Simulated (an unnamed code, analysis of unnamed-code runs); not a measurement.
# The substitutional impurity N_S in ZnS (F-43m) at charge −1

How does the lattice of ZnS (F-43m) respond to N_S at charge −1, and which states lie at the filling edge? The model is a cell of 64 host atoms with 1 S taken out and 1 N put in.

Method: plane-wave PAW DFT, LDA; relaxation and single points of a defect supercell at fixed charge in a uniform background, in the unnamed code.

### Step 1. Set-up

The cell holds 64 atoms: 32 Zn, 31 S and 1 N. Cell: a = 10.593 Å, b = 10.593 Å, c = 10.593 Å, α = 90.0°, β = 90.0°, γ = 90.0°. It derives from ZnS (space group F-43m). Nearest the centre at fractional (0.375, 0.375, 0.375): N8 at 0.00 Å, Zn19 at 2.29 Å, Zn12 at 2.29 Å, Zn34 at 2.29 Å, Zn57 at 2.29 Å, S7 at 3.75 Å, S6 at 3.75 Å, S5 at 3.75 Å. The cell carries charge −1.

Screening for the image-charge correction: ε∞ = 6.09, ε0 = 8.64, computed on the host (DFPT, PBEsol, on the LDA cell), and a cell off the functional's own equilibrium shifts the ionic part.

The cell's shortest repeat is 10.6 Å.

### Step 2. Relaxation, LDA

Each atom starts 0.05 Å or so off its site in a random direction: a symmetric start keeps its symmetry, and would miss off-centre moves and Jahn–Teller distortions. Forces are taken at the zone centre alone. The cell holds 1 electron more than the neutral one, with a uniform background that keeps it neutral on the whole.

qm1.relax_smeared/input.yaml reads:

```yaml
crystal:
  lattice:
    - [10.59340772, 0.0, 0.0]
    - [0.0, 0.0, -10.59340772]
    - [0.0, 10.59340772, 0.0]
  atoms:
    - { symbol: Zn, position: [0.0, 0.0, 0.0] }
    - { symbol: Zn, position: [0.0, 0.25, 0.25] }
    - { symbol: Zn, position: [0.25, 0.0, 0.25] }
    - { symbol: Zn, position: [0.25, 0.25, 0.0] }
    - { symbol: S, position: [0.125, 0.125, 0.375] }
    - { symbol: S, position: [0.125, 0.375, 0.125] }
    - { symbol: S, position: [0.375, 0.125, 0.125] }
    - { symbol: "N", position: [0.375, 0.375, 0.375] }
    - { symbol: Zn, position: [0.0, 0.0, 0.5] }
    - { symbol: Zn, position: [0.0, 0.25, 0.75] }
    - { symbol: Zn, position: [0.25, 0.0, 0.75] }
    - { symbol: Zn, position: [0.25, 0.25, 0.5] }
    - { symbol: S, position: [0.125, 0.125, 0.875] }
    - { symbol: S, position: [0.125, 0.375, 0.625] }
    - { symbol: S, position: [0.375, 0.125, 0.625] }
    - { symbol: S, position: [0.375, 0.375, 0.875] }
    - { symbol: Zn, position: [0.0, 0.5, 0.0] }
    - { symbol: Zn, position: [0.0, 0.75, 0.25] }
    - { symbol: Zn, position: [0.25, 0.5, 0.25] }
    - { symbol: Zn, position: [0.25, 0.75, 0.0] }
    - { symbol: S, position: [0.125, 0.625, 0.375] }
    - { symbol: S, position: [0.125, 0.875, 0.125] }
    - { symbol: S, position: [0.375, 0.625, 0.125] }
    - { symbol: S, position: [0.375, 0.875, 0.375] }
    - { symbol: Zn, position: [0.0, 0.5, 0.5] }
    - { symbol: Zn, position: [0.0, 0.75, 0.75] }
    - { symbol: Zn, position: [0.25, 0.5, 0.75] }
    - { symbol: Zn, position: [0.25, 0.75, 0.5] }
    - { symbol: S, position: [0.125, 0.625, 0.875] }
    - { symbol: S, position: [0.125, 0.875, 0.625] }
    - { symbol: S, position: [0.375, 0.625, 0.625] }
    - { symbol: S, position: [0.375, 0.875, 0.875] }
    - { symbol: Zn, position: [0.5, 0.0, 0.0] }
    - { symbol: Zn, position: [0.5, 0.25, 0.25] }
    - { symbol: Zn, position: [0.75, 0.0, 0.25] }
    - { symbol: Zn, position: [0.75, 0.25, 0.0] }
    - { symbol: S, position: [0.625, 0.125, 0.375] }
    - { symbol: S, position: [0.625, 0.375, 0.125] }
    - { symbol: S, position: [0.875, 0.125, 0.125] }
    - { symbol: S, position: [0.875, 0.375, 0.375] }
    - { symbol: Zn, position: [0.5, 0.0, 0.5] }
    - { symbol: Zn, position: [0.5, 0.25, 0.75] }
    - { symbol: Zn, position: [0.75, 0.0, 0.75] }
    - { symbol: Zn, position: [0.75, 0.25, 0.5] }
    - { symbol: S, position: [0.625, 0.125, 0.875] }
    - { symbol: S, position: [0.625, 0.375, 0.625] }
    - { symbol: S, position: [0.875, 0.125, 0.625] }
    - { symbol: S, position: [0.875, 0.375, 0.875] }
    - { symbol: Zn, position: [0.5, 0.5, 0.0] }
    - { symbol: Zn, position: [0.5, 0.75, 0.25] }
    - { symbol: Zn, position: [0.75, 0.5, 0.25] }
    - { symbol: Zn, position: [0.75, 0.75, 0.0] }
    - { symbol: S, position: [0.625, 0.625, 0.375] }
    - { symbol: S, position: [0.625, 0.875, 0.125] }
    - { symbol: S, position: [0.875, 0.625, 0.125] }
    - { symbol: S, position: [0.875, 0.875, 0.375] }
    - { symbol: Zn, position: [0.5, 0.5, 0.5] }
    - { symbol: Zn, position: [0.5, 0.75, 0.75] }
    - { symbol: Zn, position: [0.75, 0.5, 0.75] }
    - { symbol: Zn, position: [0.75, 0.75, 0.5] }
    - { symbol: S, position: [0.625, 0.625, 0.875] }
    - { symbol: S, position: [0.625, 0.875, 0.625] }
    - { symbol: S, position: [0.875, 0.625, 0.625] }
    - { symbol: S, position: [0.875, 0.875, 0.875] }
  host:
    repeats: [2, 2, 2]
    atoms:
      - { symbol: Zn, position: [0.0, 0.0, 0.0] }
      - { symbol: Zn, position: [0.0, 0.5, 0.5] }
      # ... 6 more atoms of the perfect host
total_charge: -1
basis:
  ecutwfc: 420
  xc_grid: 2
hamiltonian:
  xc: lda
kpoints:
  mp_grid: { grid: [1, 1, 1] }
scf:
  occupations: { method: fermi_dirac, width: 0.01 }
  max_iter: 60
output:
  forces: true
  charged_corrections:
    epsilon: 6.09
    static_epsilon: 8.64
    defect_position: [0.375, 0.375, 0.375]
relax:
  f_tol: 0.01
  max_steps: 80
  random_displacement: { amplitude: 0.05, seed: 9325 }
checkpoint:
  write: "../qm1.relax_smeared.run"
  compress: false
  write_wavefunctions: true
  write_every: 100000
```

On the command line:

```sh
> dft run input.yaml --threads 8 --pin off --max-ram 14131MiB --backend cpu --events-out ev --progress --plain --runs-dir out
```

Numbers of over 12 decimals in the logs are rounded to 6 here.

Output:

```text
[... repeated set-up lines and file paths are left out, and long positions are rounded to six places ...]
Engine: dft, aarch64-unknown-linux-gnu
Pseudopotentials: kind: paw
Pseudopotential: Zn, paw, valence charge 12, recommended cutoff 420 eV (normal), Zn.paw
Pseudopotential: S, paw, valence charge 6, recommended cutoff 420 eV (normal), S.paw
Pseudopotential: N, paw, valence charge 5, recommended cutoff 420 eV (normal), N.paw
Functional definition: SPW92
  exchange = slater_x
  correlation = pw_c
Crystal: 64 atoms, lattice volume = 1188.795 Å³
Basis set: ecut = 420 eV, 23127 PW (Γ), exchange–correlation on 144×144×144 points (8 copies of the dense FFT grid, shifted against one another)
Bands: 352, of which v1, the nominal top of the filled ones, is band 288 counted from 1 (287 counted from 0)
Symmetry: 1 space group operations
k-points: 1
Non-local potential: Zn, projectors of the file, l = 0: 2, l = 1: 2, l = 2: 3, l = 3: 1
Non-local potential: S, projectors of the file, l = 0: 2, l = 1: 2, l = 2: 2
Non-local potential: N, projectors of the file, l = 0: 2, l = 1: 2, l = 2: 1
PAW form: soft (Blöchl's): semilocal exchange-correlation on the pseudo side does not see the compensation charge
PAW frozen core: Zn, regenerated for the run's functional, and the local potential with it (the file was generated under x = pbe(κ = 0.804, μ = 0.219515), c = pbe(β = 0.066725))
PAW frozen core: S, regenerated for the run's functional, and the local potential with it (the file was generated under x = pbe(κ = 0.804, μ = 0.219515), c = pbe(β = 0.066725))
PAW frozen core: N, regenerated for the run's functional, and the local potential with it (the file was generated under x = pbe(κ = 0.804, μ = 0.219515), c = pbe(β = 0.066725))
PAW one-centre angular grid: Zn, 590 points (default); XC on 64 Gauss nodes
PAW one-centre angular grid: S, 110 points (default); XC on 64 Gauss nodes
PAW one-centre angular grid: N, 110 points (default); XC on 64 Gauss nodes
Initial density: superposition of atomic densities (neutral atoms scaled as one to the charged cell's electrons: chi_scale 0, normalization atom), corrected by the library's trained network
Initial wavefunctions: pseudopotential atomic-orbital guess
Functional: x = slater, c = lda
SCF iter   1: F=—  HF=-131248.299808 eV  |F-HF|=—  |Δ(HF+E_count)|=         —  Δρ=1.29e-2  dr2=1.27e0  ethr=1.77e-3  ⟨swp⟩=5.0  Hψ=1408  notcnv=0  defer=42
preconditioner: auto → Resta (q_TF=auto, 2.418 Å⁻¹)  ε∞=6.8  [insulator: Δε(μ)=1.354 eV  Ē_g=10.753 eV  σ=0.010 eV  W_gap=1.00  n_scr=256 (ndim 8)  ℏωp=25.8 eV  f_vac=0.018  D(μ)=0.00/eV (n_scr^D=0)  ε∞_Penn≈6.8]
SCF iter   2: F=—  HF=-131247.975506 eV  |F-HF|=—  |Δ(HF+E_count)|=   3.24e-1  Δρ=3.26e-3  dr2=1.58e-1  ethr=2.20e-4  ⟨swp⟩=2.0  Hψ=669  notcnv=0  defer=56
SCF iter   3: F=—  HF=-131247.896286 eV  |F-HF|=—  |Δ(HF+E_count)|=   7.92e-2  Δρ=2.68e-3  dr2=9.21e-2  ethr=2.74e-5  ⟨swp⟩=2.0  Hψ=561  notcnv=0  defer=56
SCF iter   4: F=—  HF=-131247.874097 eV  |F-HF|=—  |Δ(HF+E_count)|=   2.22e-2  Δρ=1.22e-3  dr2=2.03e-2  ethr=1.60e-5  ⟨swp⟩=3.0  Hψ=561  notcnv=0  defer=56
SCF iter   5: F=—  HF=-131247.870063 eV  |F-HF|=—  |Δ(HF+E_count)|=   4.03e-3  Δρ=7.44e-4  dr2=1.15e-2  ethr=3.53e-6  ⟨swp⟩=2.0  Hψ=670  notcnv=0  defer=56
SCF iter   6: F=—  HF=-131247.867924 eV  |F-HF|=—  |Δ(HF+E_count)|=   2.14e-3  Δρ=1.03e-4  dr2=2.88e-4  ethr=1.99e-6  ⟨swp⟩=2.0  Hψ=558  notcnv=0  defer=56
SCF iter   7: F=—  HF=-131247.868692 eV  |F-HF|=—  |Δ(HF+E_count)|=   7.67e-4  Δρ=4.44e-5  dr2=2.95e-5  ethr=5.00e-8  ⟨swp⟩=2.0  Hψ=553  notcnv=0  defer=56
SCF iter   8: F=—  HF=-131247.868701 eV  |F-HF|=—  |Δ(HF+E_count)|=   9.48e-6  Δρ=5.60e-5  dr2=2.24e-5  ethr=5.13e-9  ⟨swp⟩=2.0  Hψ=564  notcnv=0  defer=56
SCF iter   9: F=-131247.868687 eV  HF=-131247.868687 eV  |F-HF|=6.24e-8  |Δ(HF+E_count)|=   1.39e-5  Δρ=7.19e-6  dr2=7.44e-7  ethr=4.34e-10  ⟨swp⟩=3.0  Hψ=1380  notcnv=0
SCF 1 converged in 9 iterations: F = -131247.868687 eV  dr2 = 7.44e-7
  greatest PAW one-centre occupation: 0.985 electrons in one spin orbital (limit 2), on the Zn atom at site 11 (counted from 0), in its partial waves of l = 2
relax step   1: F+E_penalty+E_count = -131247.86868737 eV  Δ(F+E_penalty+E_count) = +0.000e0 eV  max|allowed force component| = 1.989e0 eV/Å  Δτ_max = 0.0000 Å  (9 SCF iters, dr2 threshold 2.50e-6 eV, accepted)
[... the SCF cycles and remarks between the steps are left out from here to the last step ...]
relax step   2: F+E_penalty+E_count = -131250.09652306 eV  Δ(F+E_penalty+E_count) = -2.228e0 eV  max|allowed force component| = 1.322e0 eV/Å  Δτ_max = 0.1983 Å  (7 SCF iters, dr2 threshold 1.00e-4 eV, accepted)
relax step   3: F+E_penalty+E_count = -131251.04297037 eV  Δ(F+E_penalty+E_count) = -9.464e-1 eV  max|allowed force component| = 6.199e-1 eV/Å  Δτ_max = 0.1624 Å  (7 SCF iters, dr2 threshold 1.00e-4 eV, accepted)
relax step   4: F+E_penalty+E_count = -131251.15652261 eV  Δ(F+E_penalty+E_count) = -1.136e-1 eV  max|allowed force component| = 2.023e-1 eV/Å  Δτ_max = 0.1098 Å  (7 SCF iters, dr2 threshold 8.46e-5 eV, accepted)
relax step   5: F+E_penalty+E_count = -131251.16865671 eV  Δ(F+E_penalty+E_count) = -1.213e-2 eV  max|allowed force component| = 3.906e-3 eV/Å  Δτ_max = 0.0281 Å  (6 SCF iters, dr2 threshold 4.36e-6 eV, accepted)
iter 1 solved again at ethr=1.93e-10 eV; its pass at ethr=3.10e-3 eV (dr2=1.11e-6 eV) is discarded
SCF iter   1: F=—  HF=-131251.168657 eV  |F-HF|=—  |Δ(HF+E_count)|=         —  Δρ=7.18e-6  dr2=1.11e-6  ethr=1.93e-10  ⟨swp⟩=1.0  Hψ=977  notcnv=0  defer=56
SCF iter   2: F=—  HF=-131251.168657 eV  |F-HF|=—  |Δ(HF+E_count)|=   1.39e-7  Δρ=4.98e-6  dr2=5.58e-7  ethr=1.93e-10  ⟨swp⟩=2.0  Hψ=477  notcnv=0  defer=56
SCF iter   3: F=—  HF=-131251.168657 eV  |F-HF|=—  |Δ(HF+E_count)|=   5.23e-8  Δρ=3.24e-6  dr2=2.50e-7  ethr=9.69e-11  ⟨swp⟩=2.0  Hψ=474  notcnv=0  defer=56
SCF iter   4: F=-131251.168657 eV  HF=-131251.168657 eV  |F-HF|=7.68e-9  |Δ(HF+E_count)|=   5.79e-8  Δρ=8.10e-7  dr2=1.10e-8  ethr=1.74e-11  ⟨swp⟩=2.0  Hψ=1227  notcnv=0
SCF 6 converged in 4 iterations: F = -131251.168657 eV  dr2 = 1.10e-8
relax step   6: F+E_penalty+E_count = -131251.16865719 eV  Δ(F+E_penalty+E_count) = -4.812e-7 eV  max|allowed force component| = 3.838e-3 eV/Å  Δτ_max = 0.0000 Å  (4 SCF iters, accepted)
NSCF: frozen V_eff on 1 k-points
the band table was solved once a step of the walk had ended and its energy, with any forces and stress, was formed, with the checks that follow a solve (1336 applications of the Hamiltonian). They found nothing against the state; [...]
SCF converged after 4 iterations
Free energy (F): -131251.168657 eV
Harris-Foulkes:  -131251.168657 eV  (|F-HF|=7.68e-9)
Internal energy: -131251.168657 eV  (E = F + TS)
E sigma→0 (E₀):  -131251.168657 eV
Fermi energy:    7.268590 eV
--- Per-component energies (eV) ---
  E_band       = 258.671403
  E_kinetic    = 7719.406886
  E_local      = -64671.902486  (includes V_loc(G=0)·N_el)
  E_nonlocal   = 20696.273344
  E_hartree    = 26990.697962
  E_xc         = -7409.264782
  E_vxc        = -4546.341650  (∫ρ·V_xc dr)
  E_paw        = -73948.848078  (= ΣΔE_a)
  E_vpaw       = -12920.145585  (= ΣTr[D̂ρ^β])
  E_aug_tail   = -0.011663  (compensation charges beyond the density's cutoff)
  E_ewald      = -40682.177529
  E_core_change = 54.657690  (= ΣΔE_core)
  E_smearing   = -0.000000  (= −TS)
  E_closure    = 0.000000  (closes the sum)
  E_deformation_potential = -12.470586  (in the stress; not in F)
  Σ components = -131251.168657   (vs F -131251.168657, Δ=0.00e0)
--- Forces (eV/Å), atoms counted from 1 ---
  atom   1  Zn    -0.00007424     0.00079922    -0.00008835
  atom   2  Zn     0.00031459    -0.00028892    -0.00008010
  [... 2 atoms left out ...]
  atom   5  S     -0.00011355    -0.00085035     0.00104824
  [... 2 atoms left out ...]
  atom   8  N      0.00131288    -0.00317736     0.00091930
  [... 3 atoms left out ...]
  atom  12  Zn    -0.00223538     0.00383828     0.00164480
  [... 1 atom left out ...]
  atom  14  S     -0.00023364    -0.00000421    -0.00137168
  atom  15  S      0.00118290     0.00006091     0.00127360
  [... 3 atoms left out ...]
  atom  19  Zn    -0.00321527    -0.00005350    -0.00257493
  [... 3 atoms left out ...]
  atom  23  S      0.00057946    -0.00031092    -0.00212023
  [... 7 atoms left out ...]
  atom  31  S     -0.00121732    -0.00021443    -0.00006995
  [... 2 atoms left out ...]
  atom  34  Zn     0.00130720    -0.00097927     0.00320981
  [... 22 atoms left out ...]
  atom  57  Zn     0.00140658     0.00362575    -0.00296881
  [... 7 atoms left out ...]
  max |Σ_I F_I| component: 1.23e-6 eV/Å
--- Charged-cell corrections in eV (Makov–Payne, q = -1.000 e, ε = 8.640) ---
  F (periodic)     = -131251.168657  (uncorrected; the corrections below are reported, never added to it)
  E_corr1          = +0.223191  (monopole, q²α_M/2εL)
  F Makov-Payne    = -131250.945466  (F + E_corr1; no measured alignment; for a localised charge, not one spread in a band: unchecked)
  no potential alignment in this run, which stands beside a crystal: run the host's input off dft write-host-input, and read the two finished runs by dft place-levels (neither reads a slab, a wire or a sheet, whose cell leaves a vacuum)
--- Band table (eV) ---
  k-point 0: bands = ["-7.2990", "-6.9075", "-6.6362", "-6.6361", [... 344 left out ...] "12.7863", "12.7864", "12.9430", "12.9431"]
--- Relaxed structure (6 steps of the walk, 6 accepted, 0 SCFs on fresh bases) ---
  F+E_penalty+E_count = -131251.16865719 eV   max|allowed force component| = 3.838e-3 eV/Å
  atoms:
    - { symbol: Zn, position: [-0.000211, -6.251340276975237e-5, 0.000242] }
    - { symbol: Zn, position: [0.001601, 0.249802, 0.250110] }
    [... 2 atoms left out ...]
    - { symbol: S, position: [0.128727, 0.128855, 0.376601] }
    [... 2 atoms left out ...]
    - { symbol: N, position: [0.374401, 0.374547, 0.374878] }
    [... 3 atoms left out ...]
    - { symbol: Zn, position: [0.269385, 0.269500, 0.479822] }
    [... 1 atom left out ...]
    - { symbol: S, position: [0.128741, 0.372767, 0.620516] }
    - { symbol: S, position: [0.372658, 0.128896, 0.620533] }
    [... 3 atoms left out ...]
    - { symbol: Zn, position: [0.269455, 0.479539, 0.269789] }
    [... 3 atoms left out ...]
    - { symbol: S, position: [0.372678, 0.620212, 0.129175] }
    [... 7 atoms left out ...]
    - { symbol: S, position: [0.376192, 0.620193, 0.620527] }
    [... 2 atoms left out ...]
    - { symbol: Zn, position: [0.479432, 0.269573, 0.269840] }
    [... 22 atoms left out ...]
    - { symbol: Zn, position: [0.479460, 0.479530, 0.479844] }
    [... 7 atoms left out ...]
```

Elapsed: 30 s, on 8 threads of Arm Neoverse V2, shared host; peak memory 1.5 GiB.

Step by step:

```
step  energy less that of the first step (eV)  largest force component (eV/Å)
   1                                   0.0000                          1.9894
   2                                  -2.2278                          1.3216
   3                                  -3.1743                          0.6199
   4                                  -3.2878                          0.2023
   5                                  -3.3000                          0.0039
   6                                  -3.3000                          0.0038
```

The atoms that moved most (Å, from the sites as typed, ahead of the random displacement, the mean shift of all atoms taken out):

| atom | dx | dy | dz | length |
| --- | --- | --- | --- | --- |
| Zn34 | -0.212 | 0.212 | -0.212 | 0.367 |
| Zn57 | -0.211 | -0.212 | 0.212 | 0.367 |
| Zn19 | 0.212 | 0.211 | 0.212 | 0.367 |
| Zn12 | 0.212 | -0.212 | -0.211 | 0.367 |
| S21 | 0.046 | -0.019 | 0.046 | 0.068 |
| S31 | 0.019 | -0.046 | 0.046 | 0.068 |
| S37 | -0.046 | -0.018 | -0.046 | 0.068 |
| S7 | 0.019 | 0.046 | -0.046 | 0.068 |

The largest force component ends at 0.0038 eV/Å, within the tolerance of 0.01 eV/Å. The energy fell by 3.30 eV, counted from the randomly displaced start.

Neighbours of N8 at the end:

```
atom  distance (Å)
Zn57         1.927
Zn12         1.927
Zn19         1.927
Zn34         1.927
 S21         3.680
 S31         3.680
 S14         3.680
 S15         3.680
  S6         3.680
 S37         3.680
 S53         3.680
  S7         3.680
 S38         3.681
 S46         3.681
  S5         3.681
 S23         3.681
```

(Continued in part 2 of 2.)

[Logs are printed without paths, hosts, clocks, repeated set-up lines and the standing remarks that a program may print on its own settings, such as how far it seeks lower states.]

[Hosts, paths, dates, database ids (printed as entryN), source tags and the programs' standing remarks are cut or masked in the printed files.]

[A defect's name tells the site on which it was built; relaxed atoms can leave that site.]

[For some hosts the program warned that the k-mesh of the response run may be too coarse for force constants and the static dielectric constant; such warnings are not shown here.]
